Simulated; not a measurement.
TaC (Fm-3m): the Drude term of Re ε in the infrared

Re ε of TaC (Fm-3m) at low photon energies is read from one computed spectrum; the carriers' damping was typed as γ = 0.03 eV.

The structure is cubic, space group Fm-3m (No. 225). Conventional cell: a = 4.446 Å, b = 4.446 Å, c = 4.446 Å, α = 90.00°, β = 90.00°, γ = 90.00°. Around Ta on site a lie 6 C at 2.22 Å. C on site b is surrounded by 6 Ta at 2.22 Å.

Method: PBE, independent particles, k-mesh 14×14×14 with interpolation inside its cells, Gaussian parameter 0.15 eV.

Launch of the response step: `dft run input.yaml --threads 4 --pin off --max-ram 8192MiB --backend cpu --events-out ev --progress --plain --runs-dir out`. The run took 4 s, on 4 threads of Intel(R) Xeon(R) Platinum 8559C (Emerald Rapids), with other jobs on the host.

```
photon energy E (eV)  wavelength (µm)     Re ε
                0.25             4.96  -1057.2
                0.30             4.13   -729.3
                0.35             3.54   -530.7
                0.40             3.10   -401.8
                0.50             2.48   -252.3
                0.60             2.07   -174.5
                0.70             1.77        ?
```

A Drude term over a constant background gives Re ε = ε_b − ωp²/(E² + γ²), linear in 1/(E² + γ²).

Working, on the rows shown:

| x = 1/(E² + γ²) (eV⁻²) | y = Re ε |
| --- | --- |
| 15.7729 | -1057.2 |
| 11.0011 | -729.3 |
| 8.10373 | -530.7 |
| 6.21504 | -401.8 |
| 3.98565 | -252.3 |
| 2.77085 | -174.5 |

Means: x̄ = 7.9749, ȳ = -524.3. Σ(x − x̄)(y − ȳ) = -7898, Σ(x − x̄)² = 116.1. Slope = -7898 / 116.1 = -68.04; intercept = ȳ − slope · x̄ = 18.307. The line misses the rows shown by at most 4.3.

What does the fit predict for the withheld row, and how well does it do?

At x = 2.0371 the line gives y = -120.29. The run gave -127.4, so the extrapolation is off by 7.1, 0.8 % of the range in the table.

Refitted with all rows, the slope is -67.79 and the intercept 15.53. These give ωp = √(−slope) = 8.23 eV, against 8.31 eV from the program's Fermi-surface sum, and an intercept of 15.5. Taking the program's Drude term off the rows leaves 31 at the lowest energy and 13 at the highest, so the background isn't constant: interband transitions lie in or near the window, and neither fitted number can be trusted. The cell comes from an older database entry, whose edges can be off by a per cent or so. The values come from a sum over the points of one k-mesh and carry its error, which is largest for Fermi-surface quantities. Spin-orbit coupling is left out.

[Logs are printed without paths, hosts, clocks, repeated set-up lines and the standing remarks that a program may print on its own settings, such as how far it seeks lower states.]
